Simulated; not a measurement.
**CeAg2Ge2: Hubbard U from linear response**

Aim: a Hubbard U for Ce in CeAg2Ge2 from linear response.

Program: an electronic-structure code. Level of theory: functionals named at each step; plane waves, collinear spin, no spin–orbit coupling. Results are calculated unless marked as measured.

In doubt: a part-filled 4f shell, where there is one, can sit in one of many states, so energies may not be the lowest and differences between runs may mislead.

**1. Starting point**

It takes space group I4/mmm (No. 139, tetragonal). The conventional cell has a = 4.300 Å, b = 4.300 Å, c = 10.980 Å, α = 90.00°, β = 90.00°, γ = 90.00°. Nearest to Ce lie 8 Ge at 3.31 Å and 8 Ag at 3.49 Å. Nearest to Ag lie 4 Ge at 2.58 Å and 4 Ag at 3.04 Å and 4 Ce at 3.49 Å. Nearest to Ge lie 4 Ag at 2.58 Å and 1 Ge at 2.64 Å and 4 Ce at 3.31 Å. Farther neighbours are not listed.

Coordinates:

```cif
data_structure
_symmetry_space_group_name_H-M 'I4/mmm'
_symmetry_Int_Tables_number 139
_cell_length_a 4.3000
_cell_length_b 4.3000
_cell_length_c 10.9800
_cell_angle_alpha 90.000
_cell_angle_beta 90.000
_cell_angle_gamma 90.000
_cell_volume 203.02
loop_
_atom_site_label
_atom_site_type_symbol
_atom_site_symmetry_multiplicity
_atom_site_Wyckoff_symbol
_atom_site_fract_x
_atom_site_fract_y
_atom_site_fract_z
_atom_site_occupancy
Ce1 Ce 2 a 0.00000 0.00000 0.00000 1
Ag1 Ag 4 d 0.00000 0.50000 0.25000 1
Ge1 Ge 4 e 0.00000 0.00000 0.38000 1
```

Open 4f shells have many stationary orbital fillings and no spin–orbit coupling acts here, so energy differences of a few meV can stem from the filling and not from the order.

**2. The reference order**

The response depends on the magnetic state, so a state is chosen first, with a typed U.

One start converged, under PBE with U = 6.12 eV on Ce f.

Input file input.yaml:

```yaml
crystal:
  lattice:
    - [-2.15, 2.15, 5.49]
    - [2.15, -2.15, 5.49]
    - [2.15, 2.15, -5.49]
  atoms:
    - { symbol: Ce, position: [0.0, 0.0, 0.0], spin: 1.0 }
    - { symbol: Ag, position: [0.75, 0.25, 0.5] }
    - { symbol: Ag, position: [0.25, 0.75, 0.5] }
    - { symbol: Ge, position: [0.38, 0.38, 0.0] }
    - { symbol: Ge, position: [0.62, 0.62, 0.0] }
magnetization:
  spin_polarized: true
kpoints:
  mp_grid: { grid: [13, 13, 13] }
hamiltonian:
  xc: pbe
  hubbard: { sites: [{ species: Ce, l: f, u_eff: 6.12 }] }
scf:
  occupations: { method: fermi_dirac, width: 0.1 }
output:
  eigenvalues: true
```

Run with:

```
$ dft run input.yaml --threads 2 --pin off --max-ram 5120MiB --backend cpu --events-out ev --progress --plain --runs-dir out
```

Numbers of over 12 decimals in the logs are rounded to 6 here.

The program printed:

```text
basis.fft_grid_basis auto: the FFT boxes are laid along the combinations [[1, 0, 1], [0, 1, 1], [0, 0, 1]] of the cell's own vectors, 4.300, 4.300 and 6.276 Å long. The dense box has 30×30×45 points. Along the cell's own vectors, as sized, it would have 45×45×45, 2.25 times as many. Of the 16 symmetry operations that the crystal satisfies within crystal.symmetry.tolerance (time reversal apart; of a slab, those that k [...]
Ce: projections on atomic orbitals take those of the free atom [Kr 4d10] 4f1 5s2 5p6 5d1 6s2, of charge +0.00 (hamiltonian.pseudopotentials.projection_atoms); the dataset's partial waves leave at most 1.4e-5 of an orbital's norm unspanned inside its sphere
Ag: projections on atomic orbitals take those of the free atom [Ar 3d10] 4s2 4p6 4d10 5s1, of charge +0.00 (hamiltonian.pseudopotentials.projection_atoms); the dataset's partial waves leave at most 1.2e-5 of an orbital's norm unspanned inside its sphere
Ge: projections on atomic orbitals take those of the free atom [Ar] 3d10 4s2 4p2, of charge +0.00 (hamiltonian.pseudopotentials.projection_atoms); the dataset's partial waves leave at most 1.2e-6 of an orbital's norm unspanned inside its sphere
band count auto-derived: 49 (N_el = 78.0; filled up to band 39; 48 by the electrons, moments and atoms)
Engine: dft, aarch64-unknown-linux-gnu
Pseudopotentials: kind: paw
Pseudopotential: Ce, paw, valence charge 12, recommended cutoff 420 eV (normal), Ce.paw
Pseudopotential: Ag, paw, valence charge 19, recommended cutoff 420 eV (normal), Ag.paw
[...]
Magnetization: 1.0330 μB (39.5165 up, 38.4835 down)
Absolute magnetization: 1.0927 μB (∫|ρ↑−ρ↓|, with the PAW one-centre terms)
Spin contamination: 0.0496 ħ² per cell (⟨S²⟩ above its minimum at these occupations)
Per-site moments (μB) at R_I (Å): [(1.009947, 1.366930), (-0.00190803, 1.064535), (-0.00190803, 1.064535), (-0.00538357, 1.064535), (-0.00538357, 1.064535)]
Free energy (F): -30347.955852 eV
Harris-Foulkes:  -30347.955852 eV  (|F-HF|=1.57e-8)
Internal energy: -30347.914280 eV  (E = F + TS)
E sigma→0 (E₀):  -30347.935066 eV
Entropy (-TS):   -0.041572 eV (-8.314 meV/atom)
Fermi energy:    14.457075 eV
--- Per-component energies (eV) ---
  E_band       = -752.259090
  E_kinetic    = 1646.401746
  E_local      = -10823.734834  (includes V_loc(G=0)·N_el)
  E_nonlocal   = 955.021918
  E_hartree    = 4865.631866
  E_xc         = -745.616759
  E_vxc        = -849.040524  (∫ρ·V_xc dr)
  E_hubbard    = 0.174274  (on-site DFT+U / exact-exchange correction)
  E_vhub       = -2.868794  (the Hubbard potential's part of the band-sum identity)
  E_paw        = -17320.715634  (= ΣΔE_a)
  E_vpaw       = -1409.304912  (= ΣTr[D̂ρ^β])
  E_aug_tail   = 0.001313  (compensation charges beyond the density's cutoff)
  E_ewald      = -8925.078171
  E_smearing   = -0.041572  (= −TS)
  E_closure    = 0.000000  (closes the sum)
  Σ components = -30347.955852   (vs F -30347.955852, Δ=0.00e0)
--- Band table (eV; the first three rows and the last of 686) ---
  k-point 0 ↑: bands = [... 35 lower, 11.0315, 12.7806, 12.7900, 13.7238, 15.2854, 15.3219, 16.8340, 17.0079, ... 12 higher]
  k-point 1 ↑: bands = [... 35 lower, 11.0257, 12.6347, 12.8689, 13.5843, 14.5662, 15.6012, 17.0196, 17.2278, ... 12 higher]
  k-point 2 ↑: bands = [... 35 lower, 11.0093, 12.3676, 13.0119, 13.3301, 13.6907, 16.2242, 16.9964, 17.0867, ... 12 higher]
  k-point 342 ↓: bands = [... 35 lower, 13.0788, 13.7315, 14.4202, 15.1615, 15.9978, 16.1176, 16.7160, 16.8108, ... 12 higher]
Occupation matrices written to <dir>
[key lines of the parts left out:]
SCF converged after 17 iterations (8 of them in the search for the orbital order of the open f shells)
```

Elapsed: 5.5 min, on 2 threads of Arm Neoverse V2, shared host; peak memory 2.7 GiB.

Spin moment in the sphere by atom:

```
atom  spin moment in the sphere (μB)
 Ce1                            1.01
 Ag2                            0.00
 Ag3                            0.00
 Ge4                           -0.01
 Ge5                           -0.01
```

**3. PBE**

A run without U, to see what the plain functional makes of this start.

input.yaml, the sections that differ from step 2:

```yaml
crystal:
  lattice:
    - [-2.15, 2.15, 5.49]
    - [2.15, -2.15, 5.49]
    - [2.15, 2.15, -5.49]
  atoms:
    - { symbol: Ce, position: [0.0, 0.0, 0.0], spin: 1.1 }
    - { symbol: Ag, position: [0.75, 0.25, 0.5] }
    - { symbol: Ag, position: [0.25, 0.75, 0.5] }
    - { symbol: Ge, position: [0.38, 0.38, 0.0] }
    - { symbol: Ge, position: [0.62, 0.62, 0.0] }
hamiltonian:
  xc: pbe
# magnetization, kpoints, scf, output: as in step 2
```

The program printed:

```text
[...]
Crystal: 5 atoms, lattice volume = 101.510 Å³
Basis set: ecut = 420 eV, 1995 PW (Γ), FFT grids on a1+a3, a2+a3, a3
Bands: 49, of which v1, the nominal top of the filled ones, is band 39 counted from 1 (38 counted from 0)
Symmetry: 16 space group operations
[...]
k-points: 196 of 2197
[...]
Starting moments: Σ|m| = 1.1 μB on 1 of 5 sites
[...]
SCF iter   1: F=—  HF=-30352.823148 eV  |F-HF|=—  |Δ(HF+E_count)|=         —  Δρ=7.56e-2 (↑6.73e-2 ↓7.56e-2)  dr2=2.19e1  dr2_m=2.59e-1  M=0.562 μB ∫|m|=0.588 μB  β_m=0.30  ethr=3.10e-3  ⟨swp⟩=5.2  Hψ=62510  notcnv=0
[...]
SCF iter  17: F=-30348.538426 eV  HF=-30348.538426 eV  |F-HF|=7.43e-9  |Δ(HF+E_count)|=   1.42e-9  Δρ=2.31e-6 (↑2.31e-6 ↓2.52e-7)  dr2=7.67e-9  dr2_m=1.11e-9  M=0.883 μB ∫|m|=0.929 μB  ethr=3.15e-11  ⟨swp⟩=1.1  Hψ=45688  notcnv=0
SCF 1 converged in 17 iterations: F = -30348.538426 eV  dr2 = 7.67e-9
[...]
the search or the solves at the SCF's close seem to have found levels that the self-consistency loop had missed (the run counts 4). By its estimate they hold under 1e-12 electrons; where the run keeps them, the occupations were computed again with them
SCF converged after 17 iterations
Magnetization: 0.8830 μB (39.4415 up, 38.5585 down)
Absolute magnetization: 0.9301 μB (∫|ρ↑−ρ↓|, with the PAW one-centre terms)
[...]
Per-site moments (μB) at R_I (Å): [(0.847309, 1.366930), (-0.00136335, 1.064535), (-0.00136335, 1.064535), (-0.00376919, 1.064535), (-0.00376919, 1.064535)]
Free energy (F): -30348.538426 eV
[...]
Internal energy: -30348.315800 eV  (E = F + TS)
E sigma→0 (E₀):  -30348.427113 eV
Entropy (-TS):   -0.222626 eV (-44.525 meV/atom)
Fermi energy:    14.397258 eV
[...]
--- Band table (eV; the first three rows and the last of 392) ---
  k-point 0 ↑: bands = [... 35 lower, 12.7782, 12.7782, 13.7958, 14.2806, 14.2806, 14.5251, 14.5584, 14.6097, ... 6 higher]
  k-point 1 ↑: bands = [... 35 lower, 12.6207, 12.8457, 13.6240, 14.0785, 14.3966, 14.5342, 14.5647, 14.6613, ... 6 higher]
  k-point 2 ↑: bands = [... 35 lower, 12.3409, 12.9608, 13.3555, 13.5583, 14.5206, 14.5510, 14.5838, 14.7343, ... 6 higher]
  k-point 195 ↓: bands = [... 35 lower, 12.9706, 13.7040, 14.3446, 14.7337, 14.9540, 15.0828, 15.0855, 15.3560, ... 6 higher]
```

The job ended after 2.2 min (2 threads; peak memory 1.4 GiB).

Numbers from this step:

| Item | Value |
| --- | --- |
| magnetization | 0.883 μB |
| final state | ferromagnetic |
| largest moment | 0.847 μB |

**4. A changed input**

The input is changed on purpose, to see how the run answers a poor choice.

Changes to input.yaml since step 3:

```diff
@@ -19,2 +19,3 @@
   occupations: { method: fermi_dirac, width: 0.1 }
+  max_iter: 3
 output:
```

The program printed:

```text
basis.fft_grid_basis auto: the FFT boxes are laid along the combinations [[1, 0, 1], [0, 1, 1], [0, 0, 1]] of the cell's own vectors, 4.300, 4.300 and 6.276 Å long. The dense box has 30×30×45 points. Along the cell's own vectors, as sized, it would have 45×45×45, 2.25 times as many. Of the 16 symmetry operations that the crystal satisfies within crystal.symmetry.tolerance (time reversal apart; of a slab, those that k [...]
band count auto-derived: 49 (N_el = 78.0; filled up to band 39; 48 by the electrons, moments and atoms)
Engine: dft, aarch64-unknown-linux-gnu
Pseudopotentials: kind: paw
Pseudopotential: Ce, paw, valence charge 12, recommended cutoff 420 eV (normal), Ce.paw
Pseudopotential: Ag, paw, valence charge 19, recommended cutoff 420 eV (normal), Ag.paw
Pseudopotential: Ge, paw, valence charge 14, recommended cutoff 420 eV (normal), Ge.paw
Functional definition: PBE
  parameter kappa = 0.804
  parameter beta = 0.066725
  exchange = pbe_x(kappa = kappa, mu = beta*pi^2/3)
  correlation = pbe_c(beta = beta)
Crystal: 5 atoms, lattice volume = 101.510 Å³
Basis set: ecut = 420 eV, 1995 PW (Γ), FFT grids on a1+a3, a2+a3, a3
Bands: 49, of which v1, the nominal top of the filled ones, is band 39 counted from 1 (38 counted from 0)
Symmetry: 16 space group operations
Space group: I4/mmm (ITA 139), of the structure as read, at distance tolerance 4.7e-5 Å
Magnetic group: BNS 139.531 (UNI 1191), of the structure as read, at distance tolerance 4.7e-5 Å
k-points: 196 of 2197
Non-local potential: Ce, projectors of the file, l = 0: 3, l = 1: 2, l = 2: 2, l = 3: 3
Non-local potential: Ag, projectors of the file, l = 0: 3, l = 1: 2, l = 2: 2, l = 3: 1
Non-local potential: Ge, projectors of the file, l = 0: 2, l = 1: 2, l = 2: 3, l = 3: 1
[...]
PAW one-centre angular grid: Ag, 590 points (default); XC on 64 Gauss nodes
PAW one-centre angular grid: Ge, 590 points (default); XC on 64 Gauss nodes
Initial density: superposition of atomic densities (chi_scale 0.1, normalization cell, long waves kept (reshape's long-wave potential 0.00 eV rms))
Starting moments: Σ|m| = 1.1 μB on 1 of 5 sites
Initial wavefunctions: pseudopotential atomic-orbital guess
Functional: x = pbe(κ = 0.804, μ = 0.219515), c = pbe(β = 0.066725)
SCF iter   1: F=—  HF=-30352.822902 eV  |F-HF|=—  |Δ(HF+E_count)|=         —  Δρ=7.57e-2 (↑6.75e-2 ↓7.57e-2)  dr2=2.20e1  dr2_m=2.59e-1  M=0.561 μB ∫|m|=0.587 μB  β_m=0.30  ethr=3.10e-3  ⟨swp⟩=6.1  Hψ=179453  notcnv=0
Mixer restart at iter 1: flushing history
preconditioner: auto → Kerker (q_TF=auto, 2.611 Å⁻¹)  [metal: Δε(μ)=0.003 eV  Ē_g=13.259 eV  σ=0.100 eV  W_gap=0.01  n_scr=32 (ndim 8)  ℏωp=28.5 eV  f_vac=0.001  D(μ)=5.35/eV (n_scr^D=44)]
spin=Collinear: Kerker preconditioning applied to the charge; magnetization (m = ρ↑ − ρ↓) channel mixes plain (no charge-response kernel on spin).
SCF iter   2: F=—  HF=-30349.757003 eV  |F-HF|=—  |Δ(HF+E_count)|=    3.07e0  Δρ=4.40e-2 (↑3.47e-2 ↓4.40e-2)  dr2=5.58e0  dr2_m=1.27e-1  M=0.550 μB ∫|m|=0.581 μB  β_m=0.43  ethr=3.10e-3  ⟨swp⟩=5.3  Hψ=163088  notcnv=0
SCF iter   3: F=—  HF=-30348.575163 eV  |F-HF|=—  |Δ(HF+E_count)|=    1.18e0  Δρ=1.85e-2 (↑9.99e-3 ↓1.85e-2)  dr2=7.70e-1  dr2_m=3.88e-2  M=0.637 μB ∫|m|=0.676 μB  β_m=0.55  ethr=3.10e-3  ⟨swp⟩=5.1  Hψ=155873  notcnv=0
Error: did not converge after 3 iterations: dr2 = 7.70e-1 (threshold 1.00e-7), under the density mixer `msr1`, which `scf.mixing.algorithm: auto` chose by the deck's other keys (type `scf.mixing.algorithm: msr1` to keep it); raise `scf.max_iter`, which need not help a stalled SCF, or adjust the mixing (`scf.mixing`) or, under a smearing, its width (`scf.occupations.width`, in either direction: another width is another result); this SCF holds its density and magnetisation to the symmetry operations that it keeps, and cannot end on a state that breaks one of them: if the state sought breaks one, re-run with `crystal.symmetry.detect: [rest of the remark cut]
```

Wall time 69 s (2 threads); peak memory 1.3 GiB.

The run stopped without converging, so none of its numbers is a property of the system.

The program's message: “Error: did not converge after 3 iterations: dr2 = 7.70e-1 (threshold 1.00e-7), under the density mixer `msr1`, which `scf.mixing.algorithm: auto` chose by the deck's other keys (type `scf.mixing.algor …”

The fault put into the input: too few SCF iterations (scf.max_iter = 3).

(Continued in part 2 of 2.)

[Logs and program files are shortened in this print: banners, set-up blocks, solver, clock and traceback lines can be left out without a mark of their own.]

[Logs are printed without paths, hosts, clocks, repeated set-up lines and the standing remarks that a program may print on its own settings, such as how far it seeks lower states.]

[Hosts, paths, dates, database ids (printed as entryN), source tags and the programs' standing remarks are cut or masked in the printed files.]

[Where a cell is said to come from a database of computed structures, the database is the Materials Project.]
